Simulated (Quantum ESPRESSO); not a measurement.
**MnAu4 with and without spin polarisation**

Aim: the moments that MnAu4 holds when they start parallel.

Calculated with Quantum ESPRESSO 7.5; PBEsol; plane waves with GBRV 1.5 PBEsol potentials, no spin-orbit coupling.

Report form: the programs' logs are mostly left out.

## 1. Starting point

Symmetry: I4/m, No. 87, tetragonal system. Conventional cell: a = 6.531 Å, b = 6.531 Å, c = 4.002 Å, α = 90.00°, β = 90.00°, γ = 90.00°. Mn has 12 Au at 2.86 to 2.93 Å nearest. Au has 9 Au at 2.85 to 2.98 Å and 3 Mn at 2.86 to 2.93 Å nearest. Farther neighbours are not listed.

Structure file:

```
CELL_PARAMETERS angstrom
-3.26528 3.26528 2.00106
3.26528 -3.26528 2.00106
3.26528 3.26528 -2.00106
ATOMIC_POSITIONS crystal
Mn 0.00000 0.00000 0.00000
Au 0.60154 0.79539 0.39693
Au 0.79539 0.39846 0.19384
Au 0.20461 0.60154 0.80616
Au 0.39846 0.20461 0.60307
```

The cell comes from Materials Project 2023-11-01, a database of computed structures, and need not be the stable phase.

## 2. Start 1: ferro +

The signs are those of the starting moments on the seeded atoms, the atoms that are given a moment.

ASE passes magmoms on as starting_magnetization. pw.x reads values of 1 or more as Bohr magnetons; where all are smaller, it reads them as fractions of the valence charge.

pw.py

```python
from ase import Atoms
from ase.calculators.espresso import Espresso, EspressoProfile

atoms = Atoms(['Mn', 'Au', 'Au', 'Au', 'Au'],
    cell=[[-3.26527665, 3.26527665, 2.00105868],
         [3.26527665, -3.26527665, 2.00105868],
         [3.26527665, 3.26527665, -2.00105868]],
    scaled_positions=[[0.0, 0.0, 0.0],
         [0.60154496, 0.79538826, 0.39693323],
         [0.79538826, 0.39845504, 0.1938433],
         [0.20461174, 0.60154496, 0.8061567],
         [0.39845504, 0.20461174, 0.60306677]],
    pbc=True,
    magmoms=[3.5, 0.0, 0.0, 0.0, 0.0])
input_data = {
    'control': {'calculation': 'scf', 'prefix': 'pwscf', 'outdir': './tmp', 'disk_io': 'nowf'},
    'system': {'ecutwfc': 40.0, 'ecutrho': 280.0, 'nbnd': 41, 'occupations': 'smearing', 'smearing': 'fd', 'degauss': 0.00999582, 'nspin': 2},
    'electrons': {'conv_thr': 1e-08, 'electron_maxstep': 150, 'mixing_beta': 0.3},
}
atoms.calc = Espresso(
    profile=EspressoProfile(command='mpirun -n 4 pw.x -nk 4', pseudo_dir='pseudo'),
    pseudopotentials={'Mn': 'mn_pbesol_v1.5.uspp.F.UPF', 'Au': 'au_pbesol_v1.uspp.F.UPF'},
    input_data=input_data,
    kpts=(8, 8, 8),
    koffset=(0, 0, 0))
atoms.get_potential_energy()
energy = atoms.calc.results['free_energy']
print(f'free energy: {energy:.6f} eV')
print('site moments (muB):', atoms.get_magnetic_moments().round(3))
```

espresso.pwi

```
&CONTROL
   calculation      = 'scf'
   outdir           = './tmp'
   prefix           = 'pwscf'
   disk_io          = 'nowf'
   pseudo_dir       = 'pseudo'
/
&SYSTEM
   nbnd             = 41
   ecutwfc          = 40.0
   ecutrho          = 280.0
   occupations      = 'smearing'
   degauss          = 0.00999582
   smearing         = 'fd'
   nspin            = 2
   starting_magnetization(1) = 3.5
   starting_magnetization(2) = 0.0
   ntyp             = 2
   nat              = 5
   ibrav            = 0
/
&ELECTRONS
   electron_maxstep = 150
   conv_thr         = 1e-08
   mixing_beta      = 0.3
/
&IONS
/
&CELL
/
&FCP
/
&RISM
/
ATOMIC_SPECIES
Mn  54.938044 mn_pbesol_v1.5.uspp.F.UPF
Au  196.966569 au_pbesol_v1.uspp.F.UPF

K_POINTS automatic
8 8 8  0 0 0

CELL_PARAMETERS angstrom
-3.26527665000000 3.26527665000000 2.00105868000000
3.26527665000000 -3.26527665000000 2.00105868000000
3.26527665000000 3.26527665000000 -2.00105868000000

ATOMIC_POSITIONS angstrom
Mn  0.0000000000 0.0000000000 0.0000000000  
Au  1.9290488088 0.6631448063 2.0010586600  
Au  -0.6631447736 1.9290487761 2.0010586800  
Au  3.9284214236 1.3362278739 0.0000000000  
Au  1.3362278412 2.6021318437 0.0000000200
```

Run with:

```bash
$ OMP_NUM_THREADS=1 python3 pw.py > pw.log
```

Elapsed: 2.5 min, on 4 MPI ranks of Intel Xeon Platinum 8375C at 2.90GHz (Ice Lake), shared host; peak memory 0.99 GiB; 9.8 min of CPU time.

Spin moment in the atom's sphere by atom:

| atom | spin moment in the atom's sphere (μB) |
| --- | --- |
| Mn1 | 4.02 |
| Au2 | 0.03 |
| Au3 | 0.03 |
| Au4 | 0.03 |
| Au5 | 0.03 |

This step gave:

```
smearing term TS       : 0.09551 eV
magnetization          : 4.162 μB
absolute magnetization : 4.485 μB
final state            : ferromagnetic
```

## 3. Run 2 (no spin polarisation)

Changes to pw.py since step 2:

```diff
@@ -12,7 +12,6 @@
          [0.39845504, 0.20461174, 0.60306677]],
-    pbc=True,
-    magmoms=[3.5, 0.0, 0.0, 0.0, 0.0])
+    pbc=True)
 input_data = {
     'control': {'calculation': 'scf', 'prefix': 'pwscf', 'outdir': './tmp', 'disk_io': 'nowf'},
-    'system': {'ecutwfc': 40.0, 'ecutrho': 280.0, 'nbnd': 41, 'occupations': 'smearing', 'smearing': 'fd', 'degauss': 0.00999582, 'nspin': 2},
+    'system': {'ecutwfc': 40.0, 'ecutrho': 280.0, 'nbnd': 39, 'occupations': 'smearing', 'smearing': 'fd', 'degauss': 0.00999582},
     'electrons': {'conv_thr': 1e-08, 'electron_maxstep': 150, 'mixing_beta': 0.3},
@@ -28,2 +27 @@
 print(f'free energy: {energy:.6f} eV')
-print('site moments (muB):', atoms.get_magnetic_moments().round(3))
```

espresso.pwi

```
&CONTROL
   calculation      = 'scf'
   outdir           = './tmp'
   prefix           = 'pwscf'
   disk_io          = 'nowf'
   pseudo_dir       = 'pseudo'
/
&SYSTEM
   nbnd             = 39
   ecutwfc          = 40.0
   ecutrho          = 280.0
   occupations      = 'smearing'
   degauss          = 0.00999582
   smearing         = 'fd'
   ntyp             = 2
   nat              = 5
   ibrav            = 0
/
&ELECTRONS
   electron_maxstep = 150
   conv_thr         = 1e-08
   mixing_beta      = 0.3
/
&IONS
/
&CELL
/
&FCP
/
&RISM
/
ATOMIC_SPECIES
Mn 54.938044 mn_pbesol_v1.5.uspp.F.UPF
Au 196.966569 au_pbesol_v1.uspp.F.UPF

K_POINTS automatic
8 8 8  0 0 0

CELL_PARAMETERS angstrom
-3.26527665000000 3.26527665000000 2.00105868000000
3.26527665000000 -3.26527665000000 2.00105868000000
3.26527665000000 3.26527665000000 -2.00105868000000

ATOMIC_POSITIONS angstrom
Mn 0.0000000000 0.0000000000 0.0000000000  
Au 1.9290488088 0.6631448063 2.0010586600  
Au -0.6631447736 1.9290487761 2.0010586800  
Au 3.9284214236 1.3362278739 0.0000000000  
Au 1.3362278412 2.6021318437 0.0000000200
```

Run with:

```bash
$ OMP_NUM_THREADS=1 python3 pw.py > pw.log
```

It took 74 s on 4 MPI ranks; peak memory 0.82 GiB; 4.9 min of CPU time.

Numbers from this step:

* smearing term TS: 0.5272 eV
* final state: non-magnetic (no spin polarisation)

## 4. An input with a fault

As a test, an input with a fault in it is run.

pw.in

```
&CONTROL
  calculation = 'scf'
  prefix = 'pwscf'
  outdir = './tmp'
  pseudo_dir = './pseudo'
  disk_io = 'nowf'
/
&SYSTEM
  ibrav = 0
  nat = 5
  ntyp = 2
  ecutwfc = 40
  ecutrho = 280
  nbnd = 41
  occupations = 'fixed'
  nspin = 2
  starting_magnetization(1) = 0.2333
  starting_magnetization(2) = 0
/
&ELECTRONS
  conv_thr = 1d-08
  electron_maxstep = 100
  mixing_beta = 0.3
/
ATOMIC_SPECIES
Mn     54.9380 mn_pbesol_v1.5.uspp.F.UPF
Au    196.9666 au_pbesol_v1.uspp.F.UPF
CELL_PARAMETERS angstrom
  -3.2652766479    3.2652766479    2.0010586799
   3.2652766479   -3.2652766479    2.0010586799
   3.2652766479    3.2652766479   -2.0010586799
ATOMIC_POSITIONS crystal
Mn      0.0000000000    0.0000000000    0.0000000000
Au      0.6015449600    0.7953882600    0.3969332300
Au      0.7953882600    0.3984550400    0.1938433000
Au      0.2046117400    0.6015449600    0.8061567000
Au      0.3984550400    0.2046117400    0.6030667700
K_POINTS automatic
8 8 8 0 0 0
```

Run with:

```bash
$ OMP_NUM_THREADS=1 mpirun -n 4 pw.x -nk 4 -in pw.in > pw.out
```

Elapsed: 0.62 s, on 4 MPI ranks; peak memory 0.05 GiB.

The input was rejected at the start.

The program's message: “iosys (1): fixed occupations and lsda need tot_magnetization”

The fault put into the input: fixed occupations for a magnet without a total moment.

## 5. Ranking

An order is kept where moments of 0.15 μB or more survive with the typed signs; meshes match where a doubled cell samples the same k points as the first cell.

Orders:

```
               start    final state  typed order kept  energy over the lowest (meV a seeded atom)  largest site moment (μB)  net moment (μB a cell of the first run)  mesh matched  CPU time (s)
             ferro +  ferromagnetic               yes                                           0                     4.018                                    4.162           yes           590
no spin polarisation   non-magnetic                 -                                        1946                         0                                        0           yes         291.5
```

## 6. What came out

| Property | Result |
| --- | --- |
| state found | ferromagnetic (from ferro +) |
| largest site moment | 4.02 μB |
| state without moments | 1946 meV a seeded atom higher |

What this shows: No opposed start was run, so this says nothing of the order that the crystal takes. Energies are free energies at an electronic temperature of 1580 K, which lowers moments and differences where the moments are itinerant.

[Logs and program files are shortened in this print: banners, set-up blocks, solver, clock and traceback lines can be left out without a mark of their own.]

[Logs are printed without paths, hosts, clocks, repeated set-up lines and the standing remarks that a program may print on its own settings, such as how far it seeks lower states.]

[Hosts, paths, dates, database ids (printed as entryN), source tags and the programs' standing remarks are cut or masked in the printed files.]

[Where a cell is said to come from a database of computed structures, the database is the Materials Project.]
